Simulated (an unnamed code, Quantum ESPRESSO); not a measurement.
# AgBr (F-43m): potentials for phonons, part 3 of 3

Wanted: the same phonon run on AgBr (F-43m) at several levels.

Quantum ESPRESSO 7.5; DFT LDA, scalar-relativistic, plane waves, PseudoDojo stringent norm-conserving pseudopotentials.

So far, highest optical zone-centre mode (no LO-TO term) (cm⁻¹): step 6 (modes with the sum rule) 128.

### 10. Zone-centre response, LDA, JTH PAW

Level of this step: DFT LDA, scalar-relativistic, plane waves, JTH PAW pseudopotentials (Quantum ESPRESSO).

It starts from a fresh copy of the ground state of step 9.

Contents of ph.in:

```
phonons
 &inputph
    prefix='x',
    outdir='./tmp',
    fildyn='g.dyn',
    tr2_ph=1.0d-18,
    epsil=.true.,
 /
0.000000000 0.000000000 0.000000000
```

Launch:

```sh
$ OMP_NUM_THREADS=1 mpirun -n 4 ph.x -nk 4 -in ph.in > ph.out
```

The program printed:

```text
[banners, grids, parts of the stress and lines that vanish by symmetry left out]
[banner, memory and clock lines left out]
Program PHONON v.7.5

[...]
Exchange-correlation= PW
                           (   1   4   0   0   0   0   0)
[...]
kinetic-energy cut-off    =      40.0000  Ry
     charge density cut-off    =     200.0000  Ry
     convergence threshold     =      1.0E-18
[...]
Exchange-correlation= PW
                           (   1   4   0   0   0   0   0)
[...]
q = (   0.0000000   0.0000000   0.0000000 )
     25 Sym.Ops. (with q -> -q+G )
     G cutoff =  658.0963  (  17573 G-vectors)     FFT grid: ( 40, 40, 40)
     G cutoff =  526.4771  (  12627 G-vectors)  smooth grid: ( 36, 36, 36)
     number of k points=    29
[...]
Mode symmetry, T_d (-43m)  point group:
[...]
Dielectric constant
[...]
End of electric fields calculation
          Dielectric constant in cartesian axis
[...]
Ey  (        0.00000        1.32524        0.00000 )
      Ez  (        0.00000       -0.00000        1.32524 )
           atom    2  Br    Mean Z*:       -1.33692
      Ex  (       -1.33692        0.00000        0.00000 )
      Ey  (        0.00000       -1.33692       -0.00000 )
      Ez  (        0.00000       -0.00000       -1.33692 )
          Effective charges Sum: Mean:       -0.01168
[...]
Effective charges (d Force / dE) in cartesian axis with asr applied:
           atom    1  Ag    Mean Z*:        1.33108
[...]
atom    2  Br    Mean Z*:       -1.33108
[...]
q = (    0.000000000   0.000000000   0.000000000 )
[...]
freq (    1) =      -0.039442 [THz] =      -1.315629 [cm-1]
     freq (    2) =      -0.039442 [THz] =      -1.315629 [cm-1]
     freq (    3) =      -0.039442 [THz] =      -1.315629 [cm-1]
     freq (    4) =       3.869452 [THz] =     129.071019 [cm-1]
     freq (    5) =       3.869452 [THz] =     129.071019 [cm-1]
     freq (    6) =       3.869452 [THz] =     129.071019 [cm-1]
[...]
Mode symmetry, T_d (-43m)  point group:
     freq (   1-   3) =         -1.3  [cm-1]   --> T_2  G_15 P_4   I+R
     freq (   4-   6) =        129.1  [cm-1]   --> T_2  G_15 P_4   I+R
```

Read from the output:

- miss of the charge sum rule: 0.01168 e
- largest acoustic frequency at the zone centre before the sum rule: -1.32 cm⁻¹
- highest optical zone-centre mode (no LO-TO term): 129.1 cm⁻¹
- lowest optical zone-centre mode: 129.1 cm⁻¹
- mean high-frequency dielectric constant: 6.163
- largest Born charge in size (third of the trace): 1.337 e

Born charge (rows field, columns displacement), before the sum rule (e), principal values of the symmetric part by kind of site:

```tsv
atom	atoms with these values	low	middle	high	mean
Ag1	1	1.33	1.33	1.33	1.33
Br2	1	-1.34	-1.34	-1.34	-1.34
```

In full for Br2:

```
-1.34  0.00  0.00
 0.00 -1.34  0.00
 0.00  0.00 -1.34
```

The acoustic modes at Γ come out as far as 1.3 cm⁻¹ from zero, where they should vanish, a small numerical error; the Born charges miss their sum rule by 0.012 e, which is good.

### 11. Zone-centre analysis, LDA, JTH PAW

Contents of dynmat.in:

```
 &input
    fildyn='g.dyn',
    asr='simple',
    fileig='dynmat.eig',
    lperm=.true.,
 /
```

Launch:

```sh
$ dynmat.x -in dynmat.in > dynmat.out
```

The program printed:

```text
[banners, grids, parts of the stress and lines that vanish by symmetry left out]
[banner, memory and clock lines left out]
Program DYNMAT v.7.5

     Reading Dynamical Matrix from file g.dyn
     ...Force constants read
     ...epsilon and Z* read
     A direction for q was not specified:TO-LO splitting will be absent

     Polarizability (A^3 units)
     multiply by 0.367498 for Clausius-Mossotti correction
        22.536667    0.000000    0.000000
         0.000000   22.536667   -0.000000
[...]
IR activities are in (D/A)^2/amu units

# mode   [cm-1]    [THz]      IR
    1      0.00    0.0000    0.0000
    2      0.00    0.0000    0.0000
    3      0.00    0.0000    0.0000
    4    129.08    3.8696    0.8905
    5    129.08    3.8696    0.8905
    6    129.08    3.8696    0.8905

Electronic dielectric permittivity tensor (relative, adimensional)
[...]
... with zone-center polar mode contributions
[...]
0.000000    8.241727    0.000000
         0.000000    0.000000    8.241727
```

This step gave:

- mean static dielectric constant: 8.242

Unit eigenvectors of the mass-weighted matrix after the sum rule; no LO-TO term. Modes at Γ, with each element's share of the kinetic energy:

```tsv
mode	frequency (cm⁻¹)	symmetry	Ag %	Br %
1	0.0	acoustic	57	43
2	0.0	acoustic	57	43
3	0.0	acoustic	57	43
4	129.1	T2	43	57
5	129.1	T2	43	57
6	129.1	T2	43	57
```

With LDA and JTH PAW the highest optical mode lies at 129 cm⁻¹, +0.6 % from the first level, in a cell 0.1 % larger.

### 12. All levels side by side

Simple sum rule. Levels:

```tsv
functional	potentials	ecutwfc (Ry)	volume (Å³/atom)	pressure (GPa)	gap (eV)	mode 4 (cm⁻¹)	mode 5 (cm⁻¹)	mode 6 (cm⁻¹)	mean ε∞
LDA	PseudoDojo stringent norm-conserving	86	27.41	-0.02	0.675	128.3	128.3	128.3	8.524
LDA	JTH PAW	40	27.43	0.01	0.677	129.1	129.1	129.1	6.163
```

### 13. Cross-check with the unnamed code

The same cell goes through another code at the same cutoff. The potentials differ. Its k mesh is centred on Γ.

This step: DFT LDA, scalar-relativistic, plane waves, norm-conserving pseudopotentials of its library (PseudoDojo's, some remade) (unnamed code).

Contents of input.yaml:

```yaml
crystal:
  lattice:
    - [-3.0149528424, 0.0, 3.0149528424]
    - [0.0, 3.0149528424, 3.0149528424]
    - [-3.0149528424, 3.0149528424, 0.0]
  atoms:
    - { symbol: Ag, position: [0.0, 0.0, 0.0] }
    - { symbol: Br, position: [0.75, 0.75, 0.75] }
kpoints:
  mp_grid: { grid: [6, 6, 6] }
hamiltonian:
  xc: lda
  pseudopotentials: { kind: nc, accuracy: standard }
scf:
  occupations: { method: fixed }
output:
  eigenvalues: true
phonons:
  method: dfpt
  dielectric: true
  rigid_motions: translations
```

Launch:

```sh
$ dft run input.yaml --threads 4 --pin off --max-ram 8192MiB --backend cpu --events-out ev --progress --plain --runs-dir out
```

The program printed:

```text
Engine: dft, x86_64-unknown-linux-gnu
Pseudopotentials: kind: nc
Pseudopotential: Ag, nc, valence charge 19, recommended cutoff 1170.089609 eV (normal), Ag.nc.paw (PseudoDojo's, or run here from an input of PseudoDojo's; its table is named by hamiltonian.pseudopotentials.accuracy)
Pseudopotential: Br, nc, valence charge 7, recommended cutoff 598.650497 eV (normal), Br.nc.paw (PseudoDojo's, or run here from an input of PseudoDojo's; its table is named by hamiltonian.pseudopotentials.accuracy)
Functional definition: SPW92
  exchange = slater_x
  correlation = pw_c
Crystal: 2 atoms, lattice volume = 54.811 Å³
Basis set: ecut = 1170.089609 eV, 4957 PW (Γ), exchange–correlation on 96×96×96 points (8 copies of the dense FFT grid, shifted against one another)
Bands: 17, of which v1, the nominal top of the filled ones, is band 13 counted from 1 (12 counted from 0)
Symmetry: 24 space group operations
k-points: 46 of 216 (irreducible under 4 space group operations, time reversal used)
Non-local potential: Ag, projectors of the file, l = 0: 2, l = 1: 2, l = 2: 2
Non-local potential: Br, projectors of the file, l = 0: 2, l = 1: 2, l = 2: 2
Initial density: superposition of atomic densities (chi_scale 0.1, normalization cell, long waves kept (reshape's long-wave potential 0.00 eV rms))
Initial wavefunctions: pseudopotential atomic-orbital guess
Functional: x = slater, c = lda
SCF iter   1: F=—  HF=-4647.697060 eV  |F-HF|=—  |Δ(HF+E_count)|=         —  Δρ=4.36e-2  dr2=1.26e0  ethr=3.10e-3  ⟨swp⟩=5.8  Hψ=3582  notcnv=0  defer=84
preconditioner: auto → none  [insulator: Δε(μ)=0.793 eV  Ē_g=11.041 eV  n_scr=14 (ndim 8)  ℏωp=21.3 eV  f_vac=0.126  ε∞_Penn≈4.7]
SCF iter   2: F=—  HF=-4647.381613 eV  |F-HF|=—  |Δ(HF+E_count)|=   3.15e-1  Δρ=2.56e-2  dr2=3.22e-1  ethr=3.10e-3  ⟨swp⟩=3.6  Hψ=1997  notcnv=0  defer=90
SCF iter   3: F=—  HF=-4647.288005 eV  |F-HF|=—  |Δ(HF+E_count)|=   9.36e-2  Δρ=4.30e-3  dr2=5.44e-3  ethr=1.24e-3  ⟨swp⟩=2.8  Hψ=1537  notcnv=0  defer=92
SCF iter   4: F=—  HF=-4647.286762 eV  |F-HF|=—  |Δ(HF+E_count)|=   1.24e-3  Δρ=1.32e-3  dr2=3.30e-4  ethr=2.09e-5  ⟨swp⟩=2.1  Hψ=1408  notcnv=0  defer=90
SCF iter   5: F=—  HF=-4647.286694 eV  |F-HF|=—  |Δ(HF+E_count)|=   6.77e-5  Δρ=2.28e-4  dr2=1.26e-5  ethr=1.27e-6  ⟨swp⟩=2.2  Hψ=1388  notcnv=0  defer=90
SCF iter   6: F=—  HF=-4647.286707 eV  |F-HF|=—  |Δ(HF+E_count)|=   1.28e-5  Δρ=4.96e-5  dr2=1.09e-6  ethr=4.86e-8  ⟨swp⟩=2.0  Hψ=1152  notcnv=0  defer=42
SCF iter   7: F=—  HF=-4647.286574 eV  |F-HF|=—  |Δ(HF+E_count)|=   1.33e-4  Δρ=6.87e-6  dr2=2.37e-8  ethr=4.20e-9  ⟨swp⟩=2.0  Hψ=1244  notcnv=0  defer=1
SCF iter   8: F=-4647.286574 eV  HF=-4647.286574 eV  |F-HF|=1.55e-11  |Δ(HF+E_count)|=   7.41e-9  Δρ=4.18e-7  dr2=4.19e-11  ethr=1.00e-12  ⟨swp⟩=9.4  Hψ=6366  notcnv=0
SCF 1 converged in 8 iterations: F = -4647.286574 eV  dr2 = 4.19e-11
NSCF: frozen V_eff on 3 k-points
DFPT response loops at Γ: preconditioner auto → none (the input reference at scf.mixing.eps_inf says where Resta's filter doesn't serve); β = 0.50; Broyden in place of MSR1
── the response to a field inside a basis, on 8×8×8 k-points: an SCF that follows is theirs, and a resumed run solves both again ──
Bands: 14, of which v1, the nominal top of the filled ones, is band 13 counted from 1 (12 counted from 0)
k-points: 60
Initial density: handed on by an earlier stage of this run
Initial wavefunctions: pseudopotential atomic-orbital guess (no wavefunctions were taken with the density)
Eigensolver: Dense (60 Hₖ)
SCF iter   1: F=—  HF=-4647.284546 eV  |F-HF|=—  |Δ(HF+E_count)|=         —  Δρ=1.08e-4  dr2=5.24e-6  ethr=1.00e-1
preconditioner: auto → none  [insulator: Δε(μ)=0.741 eV  Ē_g=8.063 eV  n_scr=14 (ndim 8)  ℏωp=21.3 eV  f_vac=0.151  ε∞_Penn≈8.0]
SCF iter   2: F=—  HF=-4647.284545 eV  |F-HF|=—  |Δ(HF+E_count)|=   1.17e-6  Δρ=5.08e-5  dr2=3.90e-7  ethr=2.01e-8
SCF iter   3: F=-4647.284545 eV  HF=-4647.284545 eV  |F-HF|=1.82e-8  |Δ(HF+E_count)|=   1.37e-8  Δρ=2.16e-5  dr2=9.97e-8  ethr=1.50e-9
SCF 1 converged in 3 iterations: F = -4647.284545 eV  dr2 = 9.97e-8
DFPT response loops at Γ: mixed as the last ones told, above
WARN: field response: ε∞ stands inside a basis, on 8×8×8 points; the force constants stand on the 6×6×6 k-mesh, whose period is 11.27 times the interband length at k = (0.0000, 0.0000, 0.0000), direct gap 0.676 eV, under 14: take them and everything formed from them as unconverged, and compare with a denser kpoints.mp_grid
SCF converged after 8 iterations
Free energy (F): -4647.286574 eV
Harris-Foulkes:  -4647.286574 eV  (|F-HF|=1.55e-11)
Internal energy: -4647.286574 eV  (E = F + TS)
E sigma→0 (E₀):  -4647.286574 eV
Fermi energy:    6.109829 eV
--- Per-component energies (eV) ---
  E_band       = -421.252270
  E_kinetic    = 1565.613605
  E_local      = -4530.046931  (includes V_loc(G=0)·N_el)
  E_nonlocal   = -2.329376
  E_hartree    = 1586.412841
  E_xc         = -767.725220
  E_vxc        = -627.315307  (∫ρ·V_xc dr)
  E_ewald      = -2499.211493
  E_smearing   = -0.000000  (= −TS)
  E_closure    = -0.000000  (closes the sum)
  Σ components = -4647.286574   (vs F -4647.286574, Δ=0.00e0)
--- Band table (eV; the first three rows and the last of 46) ---
  k-point 0: bands = [... 9 lower, 3.2506, 6.1098, 6.1098, 6.1098, 6.7858, 13.0745, 13.0745, 13.0745]
  k-point 1: bands = [... 9 lower, 3.2435, 5.1321, 5.9295, 5.9295, 7.8262, 12.4954, 13.3550, 13.3550]
  k-point 2: bands = [... 9 lower, 3.2699, 3.9787, 5.5561, 5.5561, 8.8410, 12.4341, 13.5826, 13.5826]
  k-point 45: bands = [... 9 lower, 3.4043, 3.7352, 4.2868, 4.2868, 9.9659, 10.9139, 14.5426, 16.5812]
--- Phonons (Γ-DFPT): 2 representative perturbations + reference, on 46 of 216 k-points (Σ response iterations 6) ---
  k mesh reduced under 4 symmetry operations, with k and −k counted as one. Each operation leaves every solved perturbation unchanged. A smaller set is not considered because the run solves the response to a homogeneous field
  ASR residual: 5.849e-4 → 0.000e0 eV/Å²; symmetrization residual: 1.678e-6 eV/Å²
  ASR residual per site (eV/Å²): 5.85e-4 1.14e-4
  Γ frequencies (cm⁻¹): 0.00 0.00 0.00 127.87 127.87 127.87
  ε∞ (high-frequency dielectric tensor):
        5.496530    -0.000000     0.000000
       -0.000000     5.496530     0.000000
        0.000000     0.000000     5.496530
  ε⁰ (static dielectric tensor: ions relaxed, cell fixed):
        7.459635    -0.000000     0.000000
       -0.000000     7.459635     0.000000
        0.000000     0.000000     7.459635
  ε⁰ − ε∞ (ionic part):
        1.963105    -0.000000     0.000000
       -0.000000     1.963105     0.000000
        0.000000     0.000000     1.963105
  softest optical mode at Γ: 127.87 cm⁻¹; the repairs (sum rule, projections) moved no ω² at Γ by more than (1.23 cm⁻¹)²
  Born effective charges Z* (e; rows j = field, columns β = displacement):
    site 0:
         1.28112   -0.00000    0.00000
         0.00000    1.28112    0.00000
         0.00000   -0.00000    1.28112
    site 1:
        -1.28112    0.00000   -0.00000
        -0.00000   -1.28112   -0.00000
        -0.00000    0.00000   -1.28112
  Z* charge neutrality: 1.023e-3 e pre-enforcement
  solved inside a basis spanned on kpoints, on 8×8×8 k-points transformed towards the longest dipole: ε∞ is read to err by 1.4e-2, Z* by 2.1e-2 e (field_mesh: kpoints solves on kpoints); Z* is corrected for what the basis lacks
  optical modes at Γ without the LO–TO term, one row a degenerate level:
      ω (cm⁻¹)  modes    IR ((D/Å)²/amu)
        127.87      3             2.4748
  optical modes at Γ + LO–TO along q̂ = [1.0000, 0.0000, 0.0000]:
      ω (cm⁻¹)  modes    IR ((D/Å)²/amu)
        127.87      2             1.6498
        148.97      1             0.8249
  optical modes at Γ + LO–TO along q̂ = [0.0000, 1.0000, 0.0000]:
      ω (cm⁻¹)  modes    IR ((D/Å)²/amu)
        127.87      2             1.6498
        148.97      1             0.8249
  optical modes at Γ + LO–TO along q̂ = [0.0000, 0.0000, 1.0000]:
      ω (cm⁻¹)  modes    IR ((D/Å)²/amu)
        127.87      2             1.6498
        148.97      1             0.8249
```

It took 17 s on 4 threads; peak memory 1 GiB.

Numbers from this step:

| Quantity | Value |
| --- | --- |
| gap on the k-mesh | 0.6759 eV |
| volume per atom | 27.41 Å³ |
| sum-rule residual before enforcement | 5.85e-4 eV/Å² |
| miss of the charge sum rule | 0.001023 e |
| estimated error of the dielectric tensor | 0.01440 |
| estimated error of the Born charges | 0.02056 e |
| highest optical zone-centre mode (no LO-TO term) | 127.9 cm⁻¹ |
| lowest optical zone-centre mode | 127.9 cm⁻¹ |
| mean high-frequency dielectric constant | 5.497 |
| largest Born charge in size (third of the trace) | 1.281 e |
| mean static dielectric constant | 7.460 |
| highest mode moved by the LO-TO term | 149.0 cm⁻¹ |

Transverse modes. Infrared lines, with heights relative to the strongest:

```tsv
position (cm⁻¹)	label	IR intensity ((D/Å)²/amu), degenerate modes summed, relative
128	T2	100
```

The log warns that the force constants on this k mesh are to be taken as unconverged.

### 14. Side by side: QE PseudoDojo and the unnamed code, library NC

Worked out from the results:

| Quantity | Value |
| --- | --- |
| root-mean-square difference | 0.42 cm⁻¹ |
| largest difference | 0.42 cm⁻¹ |

Frequencies side by side, by row:

```tsv
q (reciprocal lattice)	mode	QE PseudoDojo (cm⁻¹)	unnamed code, library NC (cm⁻¹)
0 0 0	1	0	0
0 0 0	2	0	0
0 0 0	3	0	0
0 0 0	4	128.3	127.9
0 0 0	5	128.3	127.9
0 0 0	6	128.3	127.9
```

The two runs side by side. Further quantities:

```tsv
quantity	QE PseudoDojo	unnamed code, library NC
mean ε∞	8.524	5.497
largest Born charge in size (e; the first before, the second after the charge sum rule)	1.486	1.281
```

At the zone centre the largest difference (acoustic modes at Γ apart) is 0.3 % of the highest mode; ε∞ differs by 55 %.

### 15. Outcome

```yaml
space_group_after_relaxation: F-43m
volume_per_atom: 27.4 Å³
gap_on_the_k_mesh: 0.675 eV
highest_optical_zone_centre_mode_no_lo_to_term: 128.3 cm⁻¹
highest_mode_moved_by_the_lo_to_term_probably_not_converged_in_the_k_mesh: 146.1 cm⁻¹
mean_high_frequency_dielectric_constant_probably_not_converged_in_the_k_mesh: 8.52
largest_born_charge_in_size_third_of_the_trace_probably_not_converged_in_the_k_mesh: 1.49 e
mean_static_dielectric_constant_probably_not_converged_in_the_k_mesh: 11.0
imaginary_optical_modes_at_the_zone_centre_first_level_no_q_mesh_in_this_session: none
highest_listed_optical_mode_lda_with_pseudodojo_stringent_nc: 128.3 cm⁻¹
highest_listed_optical_mode_lda_with_jth_paw: 129.1 cm⁻¹
largest_difference_from_dft_library_nc: 0.42 cm⁻¹
```

Counted from their means, the levels span 0.1 % in volume and 0.6 % in the highest listed mode, with one functional throughout. The k meshes differ between levels, which adds to the spread. ε∞ runs from 6.163 to 8.524 over the levels, much of it from unlike k meshes. At the LDA level the optical modes of AgBr (F-43m) at the zone centre (no LO-TO term) lie at 128 cm⁻¹. Along the directions run, the highest mode that the macroscopic field moves lies at 146 cm⁻¹. Lattice motion raises the mean dielectric constant from 8.524 to 11.05. The Born charges miss their sum rule by 0.058 e, a sign that the k mesh or the cutoff is short for the field response. ε∞, the Born charges and what follows from them are probably not converged in the k mesh. The Lyddane-Sachs-Teller relation holds: (ωLO/ωTO)² is 1.30 and ε₀/ε∞ is 1.30. QE PseudoDojo and the unnamed code, library NC agree to 0.42 cm⁻¹ (0.3 % of the highest mode compared) on all solved modes but the acoustic ones at Γ, without the LO-TO term. The highest LO mode, which hangs on the field response, is 146 against 149 cm⁻¹. The mean ε∞ is 8.524 against 5.497: the first is summed on the ground state's k mesh, while the unnamed code refines the mesh of its field response, and the potentials differ. These are harmonic frequencies at zero temperature: anharmonic shifts and linewidths and thermal expansion are left out. The unnamed code's log warns that force constants on this k mesh are to be taken as unconverged, an error that the frequencies of both programs share. The structure comes from a database and need not be the phase that is stable at ambient conditions.

[Host names and launcher messages were left out of these logs when they were recorded.]

[Logs are printed without paths, hosts, clocks, repeated set-up lines and the standing remarks that a program may print on its own settings, such as how far it seeks lower states.]

[Hosts, paths, dates, database ids (printed as entryN), source tags and the programs' standing remarks are cut or masked in the printed files.]
